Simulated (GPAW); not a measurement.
# Na2S (Fm-3m): changed settings of a GW run in GPAW

A base run on Na2S (Fm-3m), then changed inputs.

Calculated with GPAW 26.7.0; PBE and many-body steps on it, plane waves.

The database entry behind the starting cell differs from later determinations by our own check (about 0.15 % long), so it need not match the best structure at ambient conditions.

**1. Set-up**

Symmetry: Fm-3m, No. 225, cubic system. The conventional cell has a = 6.547 Å, b = 6.547 Å, c = 6.547 Å, α = 90.00°, β = 90.00°, γ = 90.00°. Na has 4 S at 2.83 Å nearest. Nearest to S lie 8 Na at 2.83 Å. Farther neighbours and most contacts between anions are not listed.

Coordinates:

```cif
data_structure
_symmetry_space_group_name_H-M 'Fm-3m'
_symmetry_Int_Tables_number 225
_cell_length_a 6.5470
_cell_length_b 6.5470
_cell_length_c 6.5470
_cell_angle_alpha 90.000
_cell_angle_beta 90.000
_cell_angle_gamma 90.000
_cell_volume 280.63
loop_
_atom_site_label
_atom_site_type_symbol
_atom_site_symmetry_multiplicity
_atom_site_Wyckoff_symbol
_atom_site_fract_x
_atom_site_fract_y
_atom_site_fract_z
_atom_site_occupancy
Na1 Na 8 c 0.25000 0.75000 0.75000 1
S1 S 4 a 0.00000 0.00000 0.00000 1
```

The cell and positions come from the Crystallography Open Database and are kept as given unless a step says otherwise.

**2. Base**

This step: GPAW 26.7.0; G0W0 on PBE, plane waves, PAW.

Now the one-shot GW correction: screening in the RPA, then the self-energy of the levels asked for.

Contents of run.py:

```python
import json
import numpy as np
from gpaw.mpi import world
from gpaw.response.g0w0 import G0W0

gw = G0W0('full.gpw',
    filename='gw',
    kpts=[0],
    bands=(8, 12),
    ecut=48,
    nbands=52,
    integrate_gamma='WS',
    ppa=True)
gw.calculate()
res = {mode: {k: v for k, v in r.items() if k != 'sigma_eskwn'}
       for mode, r in gw.all_results.items()}

if world.rank == 0:
    with open('result.json', 'w') as f:
        json.dump(res, f, default=lambda x: x.tolist())
```

Command:

```
$ mpirun -n 4 gpaw python run.py
```

Numbers of over 12 decimals in the logs are rounded to 6 here.

Output:

```text
Using integrator: PointIntegrator
FrequencyGridDescriptor(from 0.000+0.000j to 0.000+27.211j eV, 2 points)
Nonperiodic BCs:  [False False False]
Using integrator: PointIntegrator
FrequencyGridDescriptor(from 0.000+0.000j to 0.000+27.211j eV, 2 points)
Nonperiodic BCs:  [False False False]
  ___  _ _ _
 |   || | | |
 | | || | | |
 |__ ||_____|
 |___|

BZ k-points: Symmetries present (total): 48

  [... matrices ...]
64 k-points: 4 x 4 x 4 Monkhorst-Pack grid + [1/8,1/8,1/8]
8 k-points in the irreducible part of the Brillouin zone
       k-points in crystal coordinates                weights
   0:     0.00000000    0.00000000    0.00000000          1/64
   1:     0.25000000    0.25000000    0.00000000          6/64
   2:     0.25000000    0.25000000    0.25000000          8/64
   3:     0.50000000    0.25000000   -0.25000000          6/64
   4:     0.50000000    0.25000000    0.25000000         12/64
   5:     0.50000000    0.50000000    0.00000000          3/64
   6:     0.50000000    0.50000000    0.25000000         24/64
   7:     0.50000000    0.50000000    0.50000000          4/64

Distributing spins, k-points and bands (1 x 1 x 4) over 4 processes
Number of blocks: 1

Quasi particle states:
k-points (IBZ indices): [0]
Band range: (8, 12)
  [... matrices ...]
Computational parameters:
Plane wave cut-off: 48 eV
Number of bands: 52
Coulomb cutoff: None
Broadening: 0.1 eV

fxc modes: GW
Kernel: RPA
Using Godby-Needs plasmon-pole approximation:
  Fitting energy: i*E0, E0 = 1.000 Hartree
Summing all q:

Calculating screened Coulomb potential
No Coulomb truncation
FrequencyGridDescriptor(from 0.000+0.000j to 0.000+27.211j eV, 2 points)
Removing empty qpoint cache files...

Calculating chi0 body with:
    Ground state adapter containing:
    Number of spins: 1
    Number of kpoints: 64
    Number of irreducible kpoints: 8
    Number of completely occupied states: 10
    Number of partially occupied states: 10
    Occupied states memory: 2.109375 M / cpu

    Linear response parametrization:
    q_c: [0.0, 0.0, 0.0]
    Number of frequency points: 2
    Planewave cutoff: 48.0
    Number of bands: 52
    Number of planewaves: 59
    Broadening (eta): 1e-06
    comm.size: 4
    kncomm.size: 4
    blockcomm.size: 1

    Memory estimate of potentially large arrays:
        chi0_wGG: 0.106232 M / cpu
Integrating chi0 body.

Symmetries of q_c:
    Direct symmetries (Uq -> q): 48
    Indirect symmetries (TUq -> q): 0
In total 48 allowed symmetries.

  [... matrices ...]
8 groups of equivalent kpoints. 87.5% reduction.

Integral kind: response function
Integrating chi0 head and wings.

Symmetries of q_c:
    Direct symmetries (Uq -> q): 48
    Indirect symmetries (TUq -> q): 0
In total 48 allowed symmetries.

  [... matrices ...]
8 groups of equivalent kpoints. 87.5% reduction.

Integral kind: response function wings

Calculating chi0 body with:
    Ground state adapter containing:
    Number of spins: 1
    Number of kpoints: 64
    Number of irreducible kpoints: 8
    Number of completely occupied states: 10
    Number of partially occupied states: 10
    Occupied states memory: 2.109375 M / cpu

    Linear response parametrization:
[... the further q-points ...]

Results:
f:      Occupation numbers
eps:     KS-eigenvalues [eV]
vxc:     KS vxc [eV]
exx:     Exact exchange [eV]
sigma:   Self-energies [eV]
dsigma:  Self-energy derivatives
Z:       Renormalization factors
qp:      QP-energies [eV]

k-point 0 (0): (0.000, 0.000, 0.000)                GW
band       f     eps     vxc     exx   sigma  dsigma       Z      qp
                                                                   GW
   8   1.000   0.267 -13.995 -17.273   2.188  -0.277   0.783  -0.586
   9   1.000   0.267 -13.995 -17.273   2.188  -0.277   0.783  -0.586
  10   0.000   2.757  -8.303  -4.961  -2.695  -0.200   0.834   3.297
  11   0.000   7.994  -9.177  -4.697  -3.189  -0.210   0.826   9.060
```

Wall time 10 s (4 MPI ranks of Arm Neoverse V2, shared host); peak memory 1.2 GiB; 41 s of CPU time.

This step gave:

```yaml
g0w0_gap_on_the_points_computed: 3.883 eV
least_direct_g0w0_gap_on_the_computed_points: 3.883 eV
z_at_the_valence_top: 0.7831
z_at_the_conduction_bottom: 0.8336
starting_gap_on_the_mesh: 2.490 eV
k_of_the_valence_top: 0, 0, 0
k_of_the_conduction_bottom: 0, 0, 0
```

The gap on the mesh goes from 2.49 eV to 3.88 eV, a correction of +1.39 eV.

**3. Fit frequency of the plasmon pole**

run.py, as its differences from that of step 2:

```diff
@@ -9,6 +9,7 @@
     bands=(8, 12),
-    ecut=48,
-    nbands=52,
+    ecut=64,
+    nbands=81,
     integrate_gamma='WS',
-    ppa=True)
+    ppa=True,
+    E0=5.0)
 gw.calculate()
```

Command:

```
$ mpirun -n 4 gpaw python run.py
```

Output:

```text
Using integrator: PointIntegrator
FrequencyGridDescriptor(from 0.000+0.000j to 0.000+5.000j eV, 2 points)
Nonperiodic BCs:  [False False False]
Using integrator: PointIntegrator
FrequencyGridDescriptor(from 0.000+0.000j to 0.000+5.000j eV, 2 points)
Nonperiodic BCs:  [False False False]
  ___  _ _ _
 |   || | | |
 | | || | | |
 |__ ||_____|
 |___|

BZ k-points: Symmetries present (total): 48

  [... matrices ...]
64 k-points: 4 x 4 x 4 Monkhorst-Pack grid + [1/8,1/8,1/8]
8 k-points in the irreducible part of the Brillouin zone
       k-points in crystal coordinates                weights
   0:     0.00000000    0.00000000    0.00000000          1/64
   1:     0.25000000    0.25000000    0.00000000          6/64
   2:     0.25000000    0.25000000    0.25000000          8/64
[...]
6:     0.50000000    0.50000000    0.25000000         24/64
   7:     0.50000000    0.50000000    0.50000000          4/64

Distributing spins, k-points and bands (1 x 1 x 4) over 4 processes
Number of blocks: 1

Quasi particle states:
k-points (IBZ indices): [0]
Band range: (8, 12)
  [... matrices ...]
Computational parameters:
Plane wave cut-off: 64 eV
Number of bands: 81
Coulomb cutoff: None
Broadening: 0.1 eV

fxc modes: GW
Kernel: RPA
Using Godby-Needs plasmon-pole approximation:
  Fitting energy: i*E0, E0 = 0.184 Hartree
Summing all q:

Calculating screened Coulomb potential
No Coulomb truncation
FrequencyGridDescriptor(from 0.000+0.000j to 0.000+5.000j eV, 2 points)
Removing empty qpoint cache files...

Calculating chi0 body with:
    Ground state adapter containing:
    Number of spins: 1
    Number of kpoints: 64
    Number of irreducible kpoints: 8
    Number of completely occupied states: 10
    Number of partially occupied states: 10
    Occupied states memory: 2.109375 M / cpu

    Linear response parametrization:
    q_c: [0.0, 0.0, 0.0]
    Number of frequency points: 2
    Planewave cutoff: 64.0
    Number of bands: 81
    Number of planewaves: 65
    Broadening (eta): 1e-06
    comm.size: 4
    kncomm.size: 4
    blockcomm.size: 1

    Memory estimate of potentially large arrays:
        chi0_wGG: 0.128937 M / cpu
Integrating chi0 body.

Symmetries of q_c:
    Direct symmetries (Uq -> q): 48
    Indirect symmetries (TUq -> q): 0
In total 48 allowed symmetries.

  [... matrices ...]
8 groups of equivalent kpoints. 87.5% reduction.

Integral kind: response function
Integrating chi0 head and wings.

Symmetries of q_c:
    Direct symmetries (Uq -> q): 48
    Indirect symmetries (TUq -> q): 0
In total 48 allowed symmetries.

  [... matrices ...]
8 groups of equivalent kpoints. 87.5% reduction.

Integral kind: response function wings

Calculating chi0 body with:
    Ground state adapter containing:
    Number of spins: 1
    Number of kpoints: 64
    Number of irreducible kpoints: 8
    Number of completely occupied states: 10
    Number of partially occupied states: 10
    Occupied states memory: 2.109375 M / cpu

    Linear response parametrization:
[... the further q-points ...]

Results:
f:      Occupation numbers
eps:     KS-eigenvalues [eV]
vxc:     KS vxc [eV]
exx:     Exact exchange [eV]
sigma:   Self-energies [eV]
dsigma:  Self-energy derivatives
Z:       Renormalization factors
qp:      QP-energies [eV]

k-point 0 (0): (0.000, 0.000, 0.000)                GW
band       f     eps     vxc     exx   sigma  dsigma       Z      qp
                                                                   GW
   8   1.000   0.267 -13.995 -17.273   2.134  -0.350   0.741  -0.580
   9   1.000   0.267 -13.995 -17.273   2.134  -0.350   0.741  -0.580
  10   0.000   2.757  -8.303  -4.961  -2.605  -0.249   0.801   3.348
  11   0.000   7.994  -9.177  -4.697  -3.249  -0.277   0.783   8.957
```

Run time: 16 s. Hardware: 4 MPI ranks; peak memory 1.1 GiB; 63 s of CPU time.

Numbers from this step:

```
G0W0 gap on the points computed              : 3.928 eV
least direct G0W0 gap on the computed points : 3.928 eV
Z at the valence top                         : 0.7407
Z at the conduction bottom                   : 0.8008
starting gap on the mesh                     : 2.490 eV
k of the valence top                         : 0, 0, 0
k of the conduction bottom                   : 0, 0, 0
```

Against G0W0 in GPAW (4×4×4 mesh, 52 bands, screening to 48 eV, Godby-Needs plasmon pole), the gap moves by +0.045 eV.

**4. Response cutoff of 2 eV**

run.py, as its differences from that of step 3:

```diff
@@ -9,7 +9,6 @@
     bands=(8, 12),
-    ecut=64,
-    nbands=81,
+    ecut=2,
+    nbands=30,
     integrate_gamma='WS',
-    ppa=True,
-    E0=5.0)
+    ppa=True)
 gw.calculate()
```

Command:

```
$ mpirun -n 4 gpaw python run.py
```

Output:

```text
Using integrator: PointIntegrator
FrequencyGridDescriptor(from 0.000+0.000j to 0.000+27.211j eV, 2 points)
Nonperiodic BCs:  [False False False]
Using integrator: PointIntegrator
FrequencyGridDescriptor(from 0.000+0.000j to 0.000+27.211j eV, 2 points)
Nonperiodic BCs:  [False False False]
  ___  _ _ _
 |   || | | |
 | | || | | |
 |__ ||_____|
 |___|

BZ k-points: Symmetries present (total): 48

  [... matrices ...]
64 k-points: 4 x 4 x 4 Monkhorst-Pack grid + [1/8,1/8,1/8]
8 k-points in the irreducible part of the Brillouin zone
       k-points in crystal coordinates                weights
   0:     0.00000000    0.00000000    0.00000000          1/64
   1:     0.25000000    0.25000000    0.00000000          6/64
   2:     0.25000000    0.25000000    0.25000000          8/64
[...]
6:     0.50000000    0.50000000    0.25000000         24/64
   7:     0.50000000    0.50000000    0.50000000          4/64

Distributing spins, k-points and bands (1 x 1 x 4) over 4 processes
Number of blocks: 1

Quasi particle states:
k-points (IBZ indices): [0]
Band range: (8, 12)
  [... matrices ...]
Computational parameters:
Plane wave cut-off: 2 eV
Number of bands: 30
Coulomb cutoff: None
Broadening: 0.1 eV

fxc modes: GW
Kernel: RPA
Using Godby-Needs plasmon-pole approximation:
  Fitting energy: i*E0, E0 = 1.000 Hartree
Summing all q:

Calculating screened Coulomb potential
No Coulomb truncation
FrequencyGridDescriptor(from 0.000+0.000j to 0.000+27.211j eV, 2 points)
Removing empty qpoint cache files...

Calculating chi0 body with:
    Ground state adapter containing:
    Number of spins: 1
    Number of kpoints: 64
    Number of irreducible kpoints: 8
    Number of completely occupied states: 10
    Number of partially occupied states: 10
    Occupied states memory: 2.109375 M / cpu

    Linear response parametrization:
    q_c: [0.0, 0.0, 0.0]
    Number of frequency points: 2
    Planewave cutoff: 2.0
    Number of bands: 30
    Number of planewaves: 1
    Broadening (eta): 1e-06
    comm.size: 4
    kncomm.size: 4
    blockcomm.size: 1

    Memory estimate of potentially large arrays:
        chi0_wGG: 3.0517578125e-05 M / cpu
Integrating chi0 body.

Symmetries of q_c:
    Direct symmetries (Uq -> q): 48
    Indirect symmetries (TUq -> q): 0
In total 48 allowed symmetries.

  [... matrices ...]
8 groups of equivalent kpoints. 87.5% reduction.

Integral kind: response function
Integrating chi0 head and wings.

Symmetries of q_c:
    Direct symmetries (Uq -> q): 48
    Indirect symmetries (TUq -> q): 0
In total 48 allowed symmetries.

  [... matrices ...]
8 groups of equivalent kpoints. 87.5% reduction.

Integral kind: response function wings

Calculating chi0 body with:
    Ground state adapter containing:
    Number of spins: 1
    Number of kpoints: 64
    Number of irreducible kpoints: 8
    Number of completely occupied states: 10
    Number of partially occupied states: 10
    Occupied states memory: 2.109375 M / cpu

    Linear response parametrization:
    q_c: [0.25, 0.25, 0.0]
    Number of frequency points: 2
    Planewave cutoff: 2.0
    Number of bands: 30
    Number of planewaves: 1
    Broadening (eta): 1e-06
    comm.size: 4
    kncomm.size: 4
    blockcomm.size: 1

    Memory estimate of potentially large arrays:
        chi0_wGG: 3.0517578125e-05 M / cpu
Integrating chi0 body.

Symmetries of q_c:
    Direct symmetries (Uq -> q): 8
    Indirect symmetries (TUq -> q): 0
In total 8 allowed symmetries.

  [... matrices ...]
18 groups of equivalent kpoints. 71.875% reduction.

Integral kind: response function

[... 2 further calls ...]

--- the script ended with ---
ValueError: zero-size array to reduction operation maximum which has no identity
```

It took 14 s on 4 MPI ranks; peak memory 0.85 GiB.

The run stopped with an error after 14 s.

The program's words: ValueError: zero-size array to reduction operation maximum which has no identity

The fault put into this input: response cutoff of 2 eV.

**5. The runs together**

Times are wall times on 4 MPI ranks of Arm Neoverse V2, shared host, good to a factor of about two.

```csv
run,mesh,bands,screening cutoff (eV),DFT gap (eV),gap on the mesh (eV),direct (eV),time
base,4×4×4,52,48,2.490,3.883,3.883,10 s
fit frequency of the plasmon pole,4×4×4,81,64,2.490,3.928,3.928,16 s
```

**6. Outcome**

```json
{
 "base": "3.883 eV",
 "fit frequency of the plasmon pole": "3.928 eV",
 "known limits": "not at the basis limit"
}
```

**Reading.** Fit frequency of the plasmon pole: +0.045 eV against base (keys changed: ecut_chi, nbands and E0; the shift is their joint effect). Bands and cutoff are finite, so the gap is not at the basis limit. The miss can reach some tenths of an eV and take either sign; the mesh is an error of its own. These stock PAW sets were not made for GW. In the G0W0 runs levels were corrected at 1 k point alone, so a gap called «on the mesh» is the least over those, and an edge elsewhere would be missed.

[Paths, hosts, dates, memory and timing lines, banners, echoed tables and standing remarks are left out of the program output.]

[Logs are printed without paths, hosts, clocks, repeated set-up lines and the standing remarks that a program may print on its own settings, such as how far it seeks lower states.]

[Runs of the session that timed out or met a known fault of the program may be left out.]

[Hosts, paths, dates, database ids (printed as entryN), source tags and the programs' standing remarks are cut or masked in the printed files.]
